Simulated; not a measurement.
# Moving the knobs of a GW run on CsSn2Br5 (I4/mcm)

Aim: change settings of a G0W0 run on CsSn2Br5 (I4/mcm) and see what moves.

Program: an electronic-structure code. Level of theory: G0W0 on LDA, plane waves, PAW. Results are calculated unless marked as measured.

## (1) Set-up

It takes space group I4/mcm (No. 140, tetragonal). Conventional cell: a = 8.483 Å, b = 8.483 Å, c = 15.280 Å, α = 90.00°, β = 90.00°, γ = 90.00°. Nearest to Cs lie 10 Br at 3.69 to 3.82 Å. Sn has 4 Br at 2.74 to 3.11 Å nearest. Nearest to Br lie 4 Sn at 3.11 Å and 2 Cs at 3.82 Å. Nearest to Br lie 3 Sn at 2.74 to 3.50 Å and 2 Cs at 3.69 Å. Farther neighbours and most contacts between anions are not listed.

The cell and positions come from the Crystallography Open Database and are kept as given unless a step says otherwise. Spin-orbit coupling is left out unless a step names it. The default PAW set here is soft_2. Its files were made with PBE.

## (2) The base run: 2×2×2 mesh, 1065 empty bands, screening to 90 eV

G0W0 replaces the xc potential by the self-energy, built once from these orbitals. Only a window of levels is corrected, while the sums run over the empty bands that the input names.

input.yaml

```yaml
crystal:
  lattice:
    - [-4.2415, 4.2415, 7.64]
    - [4.2415, -4.2415, 7.64]
    - [4.2415, 4.2415, -7.64]
  atoms:
    - { symbol: Cs, position: [0.75, 0.75, 0.0] }
    - { symbol: Cs, position: [0.25, 0.25, 0.0] }
    - { symbol: Sn, position: [0.8191, 0.3191, 0.1382] }
    - { symbol: Sn, position: [0.3191, 0.1809, 0.5] }
    - { symbol: Sn, position: [0.1809, 0.6809, 0.8618] }
    - { symbol: Sn, position: [0.6809, 0.8191, 0.5] }
    - { symbol: Br, position: [0.5, 0.5, 0.0] }
    - { symbol: Br, position: [0.0, 0.0, 0.0] }
    - { symbol: Br, position: [0.7886, 0.2886, 0.8204] }
    - { symbol: Br, position: [0.2886, 0.4682, 0.5] }
    - { symbol: Br, position: [0.4682, 0.9682, 0.1796] }
    - { symbol: Br, position: [0.9682, 0.7886, 0.5] }
    - { symbol: Br, position: [0.7114, 0.5318, 0.5] }
    - { symbol: Br, position: [0.2114, 0.7114, 0.1796] }
    - { symbol: Br, position: [0.0318, 0.2114, 0.5] }
    - { symbol: Br, position: [0.5318, 0.0318, 0.8204] }
kpoints:
  mp_grid: { grid: [2, 2, 2] }
hamiltonian:
  xc: lda
scf:
  occupations: { method: fixed }
gw:
  n_empty_bands: 1065
  ecut_chi: 90.0
  qp_bands: [v4, c4]
  qp_kpoints: band_edges
  screening: { model: contour_deformation }
```

Started as:

```sh
$ dft run input.yaml --threads 3 --pin off --max-ram 92160MiB --backend cuda --events-out ev --progress --plain --runs-dir out --devices 1 --max-vram 13GiB  # rebuilt from the run's record
```

Numbers of over 12 decimals in the logs are rounded to 6 here.

The program printed:

```text
GPUs: using 1 of 1 available (devices: 1).
Engine: dft, x86_64-unknown-linux-gnu
Pseudopotentials: kind: paw
Pseudopotential: Cs, paw, valence charge 9, recommended cutoff 420 eV (normal), Cs.paw
Pseudopotential: Sn, paw, valence charge 14, recommended cutoff 420 eV (normal), Sn.paw
Pseudopotential: Br, paw, valence charge 7, recommended cutoff 420 eV (normal), Br.paw
Functional definition: SPW92
  exchange = slater_x
  correlation = pw_c
concurrent solve slots: 2 of 3 are kept, ahead of what memory takes: no pass of the eigensolver takes more rounds on 2
device memory: the entry about to start is reckoned to put 4.1 GiB on a device that reports 38.1 GiB free (of which the cap on the GPU budget leaves the run 13.0 GiB)
GPU FFT provider: cuFFT
GPU libraries: cuBLAS 13.8.2, cuFFT 12.4.0, cuSOLVER 12.3.4
Crystal: 16 atoms, lattice volume = 549.784 Å³
Basis set: ecut = 420 eV, 10805 PW (Γ)
Bands: 88, of which v1, the nominal top of the filled ones, is band 72 counted from 1 (71 counted from 0)
Symmetry: 16 space group operations
Space group: I4/mcm (ITA 140), of the structure as read, at distance tolerance 8.2e-5 Å
k-points: 4 of 8
Non-local potential: Cs, projectors of the file, l = 0: 3, l = 1: 2, l = 2: 2, l = 3: 2
Non-local potential: Sn, projectors of the file, l = 0: 2, l = 1: 2, l = 2: 2, l = 3: 2
Non-local potential: Br, projectors of the file, l = 0: 2, l = 1: 2, l = 2: 2
PAW form: soft (Blöchl's): semilocal exchange-correlation on the pseudo side does not see the compensation charge
PAW frozen core: Cs, regenerated for the run's functional, and the local potential with it (the file was generated under x = pbe(κ = 0.804, μ = 0.219515), c = pbe(β = 0.066725))
PAW frozen core: Sn, regenerated for the run's functional, and the local potential with it (the file was generated under x = pbe(κ = 0.804, μ = 0.219515), c = pbe(β = 0.066725))
PAW frozen core: Br, regenerated for the run's functional, and the local potential with it (the file was generated under x = pbe(κ = 0.804, μ = 0.219515), c = pbe(β = 0.066725))
PAW one-centre angular grid: Cs, 194 points (default); XC on 64 Gauss nodes
PAW one-centre angular grid: Sn, 590 points (default); XC on 64 Gauss nodes
PAW one-centre angular grid: Br, 110 points (default); XC on 64 Gauss nodes
Initial density: superposition of atomic densities (neutral atoms: chi_scale 0, normalization atom), corrected by the library's trained network
Initial wavefunctions: pseudopotential atomic-orbital guess
GPU buffer pool allocated for 373248 grid points (all kernels)
GPU transforms: local potential and band sums: pruned to the plane-wave sphere, on 72×72×72
Functional: x = slater, c = lda
[...]
NSCF: frozen V_eff on 1 k-points
SCF converged after 7 iterations
Free energy (F): -61482.872732 eV
Harris-Foulkes:  -61482.872732 eV  (|F-HF|=2.98e-8)
Internal energy: -61482.872732 eV  (E = F + TS)
E sigma→0 (E₀):  -61482.872732 eV
Fermi energy:    3.229121 eV
--- Per-component energies (eV) ---
  E_band       = -915.625208
  E_kinetic    = 2362.464323
  E_local      = -8744.131099  (includes V_loc(G=0)·N_el)
  E_nonlocal   = 668.014532
  E_hartree    = 4026.795759
  E_xc         = -4474.882873
  E_vxc        = -1695.949188  (∫ρ·V_xc dr)
  E_paw        = -47375.139657  (= ΣΔE_a)
  E_vpaw       = -1559.617101  (= ΣTr[D̂ρ^β])
  E_aug_tail   = -0.000006  (compensation charges beyond the density's cutoff)
  E_ewald      = -7950.299530
  E_core_change = 4.305818  (= ΣΔE_core)
  E_smearing   = -0.000000  (= −TS)
  E_closure    = 0.000000  (closes the sum)
  Σ components = -61482.872732   (vs F -61482.872732, Δ=0.00e0)
--- Band table (eV) ---
  k-point 0: bands = [... 68 lower, 2.6340, 2.7201, 3.0024, 3.0024, 5.5336, 6.1715, 6.6748, 6.8147, ... 12 higher]
  k-point 1: bands = [... 68 lower, 2.9170, 2.9657, 3.0597, 3.2068, 5.8607, 5.8607, 6.7963, 6.8721, ... 12 higher]
  k-point 2: bands = [... 68 lower, 2.6449, 2.6449, 3.2291, 3.2291, 6.6124, 6.6124, 6.7500, 6.7500, ... 12 higher]
  k-point 3: bands = [... 68 lower, 2.7661, 2.9199, 3.0500, 3.0500, 5.5205, 5.9568, 6.2021, 6.8454, ... 12 higher]
--- G₀W₀: contour deformation, 6 samples at zero and on the imaginary axis and 1 off it, 8 q-points, 1065 empty bands' worth ---
  eigenvalues of the whole cell's RPA ε∞ on this k-mesh (on a slab, of 1 + 4πα/V) = 3.6276, 5.1414, 5.1414; static W/v taken at q = 0 is 0.216300
  bands read: the sum over 1137 bands ends inside a degenerate multiplet in 2 slots, whose members it reads at an even weight; the widest, k=2: bands 1137 to 1138 (counted from 1) at 1/2 each
  gw.qp_kpoints: band_edges: 4 of 4 stored k-points solved, in 1 pass; an edge of the gap read off the rows below is read off those points alone
    ik  band        ε_KS         Σx   Σc(E_QP)       V_xc       Z   E_QP_lin       E_QP  E_QP is
     0    69      2.6340   -19.5188     2.7391   -16.0237  0.7466     1.8647     1.8781  root
     0    70      2.7201   -17.8190     1.8291   -15.3961  0.7542     2.1188     2.1264  root
     0    71      3.0024   -17.8918     1.5568   -15.7891  0.7623     2.4511     2.4565  root
     0    72      3.0024   -17.8918     1.5568   -15.7891  0.7623     2.4511     2.4565  root
     0    73      5.5336    -7.4682    -3.5830   -11.7923  0.7887     6.2833     6.2748  root
     0    74      6.1715    -9.4290    -3.4237   -13.6192  0.7816     6.9474     6.9380  root
     0    75      6.6748    -7.8212    -3.6112   -12.2172  0.7880     7.4701     7.4596  root
     0    76      6.8147    -7.9826    -3.5782   -12.3448  0.7870     7.6090     7.5987  root
[...]
3    73      5.5205    -7.4248    -3.5777   -11.7419  0.7891     6.2683     6.2599  root
     3    74      5.9568    -8.6249    -3.4586   -12.8437  0.7865     6.7260     6.7171  root
     3    75      6.2021    -7.1386    -3.5191   -11.4114  0.7969     6.9646     6.9557  root
     3    76      6.8454    -8.7846    -3.4129   -12.9785  0.7882     7.6364     7.6264  root
```

Run time: 31 s. Hardware: 1 × NVIDIA H100 80GB HBM3 (shared by 6 runs) with 3 threads of AMD EPYC 7R13 (Zen 3), shared host; peak memory 3.2 GiB; 44 s of CPU time.

Reading the cycles: dr2 is the Hartree energy of the density residual (eV), the measure of convergence; HF is the Harris–Foulkes estimate of the energy, which meets the free energy F at convergence.

Numbers from this step:

| Quantity | Value |
| --- | --- |
| bands summed | 1137 |
| RPA ε∞ on this mesh (eigenvalues) | 3.628, 5.141, 5.141 |
| plane waves in the screening matrix | 1071 |
| q-points in the mesh | 8 |
| G0W0 gap on the mesh | 3.569 eV |
| k of the valence top | 0, 0, -0.5 |
| k of the conduction bottom | -0.5, -0.5, -0.5 |
| starting gap on the mesh | 2.291 eV |
| Z at the valence top | 0.7621 |
| Z at the conduction bottom | 0.7891 |
| least direct G0W0 gap on the computed points | 3.753 eV |

The gap on the mesh goes from 2.29 eV to 3.57 eV, a correction of +1.28 eV, though a band edge has moved to another state.

## (3) Variant: larger pair-density box

Changes to input.yaml since step 2:

```diff
@@ -29,4 +29,4 @@
 gw:
-  n_empty_bands: 1065
-  ecut_chi: 90.0
+  n_empty_bands: 1248
+  ecut_chi: 100
   qp_bands: [v4, c4]
@@ -34 +34,2 @@
   screening: { model: contour_deformation }
+  ecutfock_ratio: 2
```

The program printed:

```text
GPUs: using 1 of 1 available (devices: 1).
[...]
GPU FFT provider: cuFFT
GPU libraries: cuBLAS 13.8.2, cuFFT 12.4.0, cuSOLVER 12.3.4
Crystal: 16 atoms, lattice volume = 549.784 Å³
Basis set: ecut = 420 eV, 10805 PW (Γ)
Bands: 88, of which v1, the nominal top of the filled ones, is band 72 counted from 1 (71 counted from 0)
[... 1 set-up line as in the run before ...]
[...]
k-points: 4 of 8
[...]
GPU buffer pool allocated for 373248 grid points (all kernels)
[...]
SCF iter   1: F=—  HF=-61482.890337 eV  |F-HF|=—  |Δ(HF+E_count)|=         —  Δρ=4.29e-3  dr2=6.44e-2  ethr=1.77e-3  ⟨swp⟩=5.8  Hψ=1226  notcnv=0  defer=54
[...]
SCF iter   7: F=-61482.872732 eV  HF=-61482.872732 eV  |F-HF|=2.98e-8  |Δ(HF+E_count)|=   1.69e-8  Δρ=2.27e-6  dr2=4.58e-8  ethr=6.94e-11  ⟨swp⟩=18.0  Hψ=2068  notcnv=0
SCF 1 converged in 7 iterations: F = -61482.872732 eV  dr2 = 4.58e-8
[...]
NSCF: frozen V_eff on 4 k-points
[...]
G₀W₀ screening: q 1/4
[... further progress lines ...]
[...]
SCF converged after 7 iterations
Free energy (F): -61482.872732 eV
[...]
Internal energy: -61482.872732 eV  (E = F + TS)
E sigma→0 (E₀):  -61482.872732 eV
Fermi energy:    3.229121 eV
[...]
--- Band table (eV) ---
  k-point 0: bands = [... 68 lower, 2.6340, 2.7201, 3.0024, 3.0024, 5.5336, 6.1715, 6.6748, 6.8147, ... 12 higher]
  k-point 1: bands = [... 68 lower, 2.9170, 2.9657, 3.0597, 3.2068, 5.8607, 5.8607, 6.7963, 6.8721, ... 12 higher]
  k-point 2: bands = [... 68 lower, 2.6449, 2.6449, 3.2291, 3.2291, 6.6124, 6.6124, 6.7500, 6.7500, ... 12 higher]
  k-point 3: bands = [... 68 lower, 2.7661, 2.9199, 3.0500, 3.0500, 5.5205, 5.9568, 6.2021, 6.8454, ... 12 higher]
[...]
0    69      2.6340   -19.5188     2.6882   -16.0237  0.7460     1.8118     1.8272  root
     0    70      2.7201   -17.8190     1.7813   -15.3961  0.7537     2.0697     2.0786  root
     0    71      3.0024   -17.8918     1.5060   -15.7891  0.7617     2.3992     2.4057  root
     0    72      3.0024   -17.8918     1.5060   -15.7891  0.7617     2.3992     2.4057  root
     0    73      5.5336    -7.4682    -3.6146   -11.7923  0.7886     6.2509     6.2431  root
     0    74      6.1715    -9.4290    -3.4640   -13.6192  0.7813     6.9060     6.8976  root
     0    75      6.6748    -7.8212    -3.6437   -12.2172  0.7877     7.4367     7.4272  root
     0    76      6.8147    -7.9826    -3.6131   -12.3448  0.7868     7.5731     7.5637  root
[...]
3    73      5.5205    -7.4248    -3.6091   -11.7419  0.7889     6.2362     6.2285  root
     3    74      5.9568    -8.6249    -3.4946   -12.8437  0.7862     6.6891     6.6810  root
     3    75      6.2021    -7.1386    -3.5473   -11.4114  0.7966     6.9356     6.9275  root
     3    76      6.8454    -8.7846    -3.4501   -12.9785  0.7879     7.5982     7.5893  root
```

It took 38 s on 1 × NVIDIA H100 80GB HBM3 (shared by 6 runs) with 3 threads; peak memory 3.4 GiB.

The G0W0 gap on the mesh is 3.591 eV.

Against the base:

```
              setting  base  variant
          empty bands  1065     1248
screening cutoff (eV)  90.0      100
       ecutfock ratio     -        2
```

```
                                    quantity  variant   base
                    starting gap on the mesh    2.291  2.291
                        G0W0 gap on the mesh    3.591  3.569
least direct G0W0 gap on the computed points    3.773  3.753
                        Z at the valence top    0.761  0.762
                  Z at the conduction bottom    0.789  0.789
```

## (4) Outcome

- base: 3.57 eV, 31 s
- larger pair-density box: 3.59 eV, 38 s

What this shows: Larger pair-density box: the gap moves by +0.02 eV. The variant differs from the base in empty bands, screening cutoff and ecutfock ratio together, so the change can't be laid to one of them. All runs here use a coarse mesh and modest cutoffs; they test settings and are not final values. The many-body steps are scalar-relativistic: spin-orbit coupling is not in them.

[Paths, hosts, dates, memory and timing lines, banners, echoed tables and standing remarks are left out of the program output.]

[Logs are printed without paths, hosts, clocks, repeated set-up lines and the standing remarks that a program may print on its own settings, such as how far it seeks lower states.]

[Runs of the session that timed out or met a known fault of the program may be left out.]

[Cells called generated may have been cut or substituted from an entry of the Crystallography Open Database or the Materials Project.]

[Hosts, paths, dates, database ids (printed as entryN), source tags and the programs' standing remarks are cut or masked in the printed files.]
